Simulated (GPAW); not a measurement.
## CdSe (Cadmoselite): what the settings do to the optical spectrum

Aim: to see which settings the spectrum of CdSe (Cadmoselite) depends on, and what each costs. The cell comes from an older database entry, whose edges can differ from later determinations, mostly by under a per cent.

Method: DFT, PBE, plane-wave PAW (GPAW data sets), scalar-relativistic, RPA, optical limit, in GPAW 26.7.0.

Most raw output is cut from this account.

The database entry behind the starting cell differs from later determinations by our own check (inner coordinate of an old entry), so it need not match the best structure at ambient conditions.

## Step 1: Set-up

Symmetry: P6_3mc, No. 186, hexagonal system. Conventional cell: a = 4.300 Å, b = 4.300 Å, c = 7.020 Å, α = 90.00°, β = 90.00°, γ = 120.00°. Nearest to Cd lie 4 Se at 2.61 to 2.70 Å. Nearest to Se lie 4 Cd at 2.61 to 2.70 Å. Farther neighbours and most contacts between anions are not listed.

## Step 2: Ground state

The self-consistent density comes first; it also tells whether there is a gap, which decides the occupations and the need for a Drude term.

This step: DFT, PBE, plane-wave PAW (GPAW data sets), scalar-relativistic, ground state (GPAW 26.7.0).

Contents of gs.py:

```python
from ase import Atoms
from ase.dft.bandgap import bandgap
from gpaw import GPAW, PW, FermiDirac

atoms = Atoms(['Cd', 'Cd', 'Se', 'Se'],
              cell=[[4.300000000016, 0.000000000000, 0.000000000000],
                    [-2.150000000008, 3.723909236286, 0.000000000000],
                    [0.000000000000, 0.000000000000, 7.020000000000]],
              scaled_positions=[[0.666666666667, 0.333333333333, 0.500000000000],
                                [0.333333333333, 0.666666666667, 0.000000000000],
                                [0.666666666667, 0.333333333333, 0.885000000000],
                                [0.333333333333, 0.666666666667, 0.385000000000]],
              pbc=[True, True, True])
atoms.calc = GPAW(mode=PW(500), xc='PBE', kpts={'size': (6, 6, 3), 'gamma': True},
                  occupations=FermiDirac(0.05), maxiter=150, txt='gs.txt')
print('energy (eV)', atoms.get_potential_energy())
print('Fermi level (eV)', atoms.calc.get_fermi_level())
print('valence electrons', atoms.calc.get_number_of_electrons())
print('gap (eV)', bandgap(atoms.calc, output=None)[0])
print('direct gap (eV)', bandgap(atoms.calc, direct=True, output=None)[0])
atoms.calc.write('gs.gpw')
```

Started as:

```console
$ OMP_NUM_THREADS=1 python gs.py
```

It took 18 s on 1 thread of Arm Neoverse V2, shared host; peak memory 0.18 GiB.

Read-outs, printed or worked out from the files:

| Quantity | Value |
| --- | --- |
| energy | -11.29 eV |
| Fermi energy | 4.007 eV |
| gap on the k-mesh | 0.6955 eV |
| direct gap on the mesh | 0.6955 eV |
| electrons | 36 |

There is a gap, 0.70 eV on this mesh (points off the mesh can give less), so no carriers' term is needed.

## Step 3: Bands for the response

At the fixed density, many empty bands are solved on the mesh of the response, since the spectrum sums over them.

This step: DFT, PBE, plane-wave PAW (GPAW data sets), scalar-relativistic, bands at fixed density (GPAW 26.7.0).

Contents of nscf.py:

```python
from ase.dft.bandgap import bandgap
from gpaw import GPAW, FermiDirac

calc = GPAW('gs.gpw').fixed_density(kpts={'size': (9, 9, 5), 'gamma': True}, nbands=77, convergence={'bands': 71},
                                    occupations=FermiDirac(0.001), txt='nscf.txt')
print('gap (eV)', bandgap(calc, output=None)[0])
print('direct gap (eV)', bandgap(calc, direct=True, output=None)[0])
print('top band over the Fermi level (eV)', min(calc.get_eigenvalues(kpt=k)[70] for k in range(len(calc.get_ibz_k_points()))) - calc.get_fermi_level())
calc.write('full.gpw', mode='all')
```

Started as:

```console
$ OMP_NUM_THREADS=1 python nscf.py
```

The job ended after 5.8 min (1 thread; peak memory 0.38 GiB).

## Step 4: Dielectric function, RPA

Transitions between filled and empty bands, summed over the zone, give the optical response, so mesh, band count and broadening shape it.

The induced potential is part of this response.

This step: DFT, PBE, plane-wave PAW (GPAW data sets), scalar-relativistic, RPA, optical limit (GPAW 26.7.0).

Contents of df.py:

```python
from gpaw.response.df import DielectricFunction

df = DielectricFunction('full.gpw', frequencies={'type': 'nonlinear', 'domega0': 0.03, 'omega2': 8},
                        ecut=60,
                        eta=0.1,
                        nbands=71,
                        txt='df.txt')
for direction in ['x', 'z']:
    df.get_dielectric_function(xc='RPA', direction=direction, filename=f'df_{direction}.csv')
```

Started as:

```console
$ OMP_NUM_THREADS=1 python df.py
```

The job ended after 40 s (1 thread; peak memory 0.57 GiB).

This step gave:

| Property | Result |
| --- | --- |
| electronic dielectric constant ε∞, mean over x, y and z (by symmetry where fewer were run) | 8.195 |

The Im ε has structure finer than the step of the table below, so its rows give means over 0.5 eV, whole bins alone (the curve runs from 0 to 21.9 eV). Peaks (eV: height): E ∥ x 0.68: 5.76, 1.59: 3.86, 3.06: 4.89, 3.85: 7.09, 4.56: 8.82, 5.08: 6.43, 6.28: 6.83; E ∥ z 0.72: 6.07, 3.64: 8.29, 4.16: 11.2, 4.56: 9.92, 5.08: 5.64, 6.39: 6.58, 7.73: 5.54.

Sum at mesh points, not converged in k; values under the direct gap are tails of Lorentzian lines. Table of Im ε by photon energy; means over each step:

| photon energy (eV) | E ∥ x | E ∥ z |
| --- | --- | --- |
| 0.5 | 2.21 | 2.17 |
| 1.0 | 1.28 | 1.46 |
| 1.5 | 2.08 | 2.53 |
| 2.0 | 1.87 | 1.33 |
| 2.5 | 2.31 | 2.40 |
| 3.0 | 4.04 | 3.37 |
| 3.5 | 4.72 | 4.45 |
| 4.0 | 5.99 | 7.93 |
| 4.5 | 7.38 | 8.62 |
| 5.0 | 5.92 | 4.80 |
| 5.5 | 4.53 | 3.75 |
| 6.0 | 5.84 | 4.88 |
| 6.5 | 5.47 | 6.35 |
| 7.0 | 4.87 | 4.29 |
| 7.5 | 4.85 | 4.73 |
| 8.0 | 4.04 | 3.76 |
| 8.5 | 2.92 | 2.82 |
| 9.0 | 2.35 | 2.10 |
| 9.5 | 1.97 | 2.00 |
| 10.0 | 1.54 | 1.71 |
| 10.5 | 1.35 | 1.22 |
| 11.0 | 1.37 | 1.27 |
| 11.5 | 1.19 | 0.995 |
| 12.0 | 0.939 | 0.885 |
| 12.5 | 0.799 | 0.891 |
| 13.0 | 0.754 | 0.796 |
| 13.5 | 0.719 | 0.675 |
| 14.0 | 0.787 | 0.911 |
| 14.5 | 0.652 | 0.830 |
| 15.0 | 0.583 | 0.608 |
| 15.5 | 0.569 | 0.620 |
| 16.0 | 0.514 | 0.519 |
| 16.5 | 0.465 | 0.413 |
| 17.0 | 0.464 | 0.453 |
| 17.5 | 0.480 | 0.416 |
| 18.0 | 0.500 | 0.385 |
| 18.5 | 0.411 | 0.387 |
| 19.0 | 0.427 | 0.397 |
| 19.5 | 0.398 | 0.385 |
| 20.0 | 0.386 | 0.377 |
| 20.5 | 0.424 | 0.462 |
| 21.0 | 0.405 | 0.433 |
| 21.5 | 0.360 | 0.394 |

## Step 5: ALDA kernel

ALDA on top of RPA lets exchange and correlation respond too.

This step: DFT, PBE, plane-wave PAW (GPAW data sets), scalar-relativistic, linear-response TDDFT with the ALDA kernel, optical limit (GPAW 26.7.0).

Edit df.py of step 4 so:

```diff
@@ -8,2 +8,2 @@
 for direction in ['x', 'z']:
-    df.get_dielectric_function(xc='RPA', direction=direction, filename=f'df_{direction}.csv')
+    df.get_dielectric_function(xc='ALDA', direction=direction, filename=f'df_{direction}.csv')
```

Started as:

```console
$ OMP_NUM_THREADS=1 python df.py
```

Wall time 54 s (1 thread); peak memory 1.4 GiB.

Read-outs, printed or worked out from the files:

```
electronic dielectric constant ε∞, mean over x, y and z (by symmetry where fewer were run) : 8.574
```

The Im ε, E ∥ x has structure finer than the step of the table below, so its rows give means over 0.5 eV, whole bins alone (the curve runs from 0 to 21.9 eV). Peaks (eV: height): base run 0.68: 5.76, 1.59: 3.86, 3.06: 4.89, 3.85: 7.09, 4.56: 8.82, 5.08: 6.43, 6.28: 6.83; ALDA kernel 0.68: 5.89, 1.59: 4.09, 3.02: 5.44, 3.85: 7.90, 4.52: 9.41, 5.08: 6.69, 6.28: 7.06.

The runs together, line E ∥ x. Table of Im ε, E ∥ x by photon energy; means over each step:

| photon energy (eV) | base run | ALDA kernel |
| --- | --- | --- |
| 0.5 | 2.21 | 2.26 |
| 1.0 | 1.28 | 1.32 |
| 1.5 | 2.08 | 2.20 |
| 2.0 | 1.87 | 2.03 |
| 2.5 | 2.31 | 2.55 |
| 3.0 | 4.04 | 4.48 |
| 3.5 | 4.72 | 5.39 |
| 4.0 | 5.99 | 6.58 |
| 4.5 | 7.38 | 7.98 |
| 5.0 | 5.92 | 6.10 |
| 5.5 | 4.53 | 4.72 |
| 6.0 | 5.84 | 6.14 |
| 6.5 | 5.47 | 5.62 |
| 7.0 | 4.87 | 5.01 |
| 7.5 | 4.85 | 5.06 |
| 8.0 | 4.04 | 3.92 |
| 8.5 | 2.92 | 2.86 |
| 9.0 | 2.35 | 2.34 |
| 9.5 | 1.97 | 1.96 |
| 10.0 | 1.54 | 1.52 |
| 10.5 | 1.35 | 1.40 |
| 11.0 | 1.37 | 1.43 |
| 11.5 | 1.19 | 1.16 |
| 12.0 | 0.939 | 0.893 |
| 12.5 | 0.799 | 0.793 |
| 13.0 | 0.754 | 0.768 |
| 13.5 | 0.719 | 0.734 |
| 14.0 | 0.787 | 0.806 |
| 14.5 | 0.652 | 0.652 |
| 15.0 | 0.583 | 0.589 |
| 15.5 | 0.569 | 0.581 |
| 16.0 | 0.514 | 0.518 |
| 16.5 | 0.465 | 0.466 |
| 17.0 | 0.464 | 0.471 |
| 17.5 | 0.480 | 0.488 |
| 18.0 | 0.500 | 0.484 |
| 18.5 | 0.411 | 0.399 |
| 19.0 | 0.427 | 0.429 |
| 19.5 | 0.398 | 0.401 |
| 20.0 | 0.386 | 0.393 |
| 20.5 | 0.424 | 0.434 |
| 21.0 | 0.405 | 0.404 |
| 21.5 | 0.360 | 0.360 |

ε∞ goes from 8.19 to 8.57, at about the same cost with the bands' step included (this step alone took 54 s, against 40 s).

## Step 6: Outcome

| Item | Value |
| --- | --- |
| electronic dielectric constant ε∞, mean over x, y and z (by symmetry where fewer were run) (RPA) | 8.19 |

ε∞ moves in “ALDA kernel” (+5 %). On the mesh the gap is 0.70 eV and the least direct gap 0.70 eV. In the base spectrum excitons and phonon-assisted transitions are missing; PBE gaps are as a rule too small, which pulls the onset down and ε∞ up. In this version of GPAW the matrix elements of the optical limit are incomplete, which can lower ε − 1 by up to a tenth where first-row anions or d states rule, and shift it by more in d metals. In the base run the sum runs over mesh points 0.19 Å⁻¹ apart with no interpolation, so peaks are partly noise of the mesh; over so small a direct gap single mesh points weigh heavily, so ε∞, n and their changes from run to run can be far off. Besides steps told in other documents, this task had 1 run with a known fault of program or setting; those not told in a step above aren't shown.

[Machine, clock and banner lines and Python warnings are left out of the logs.]

[Logs are printed without paths, hosts, clocks, repeated set-up lines and the standing remarks that a program may print on its own settings, such as how far it seeks lower states.]

[Hosts, paths, dates, database ids (printed as entryN), source tags and the programs' standing remarks are cut or masked in the printed files.]
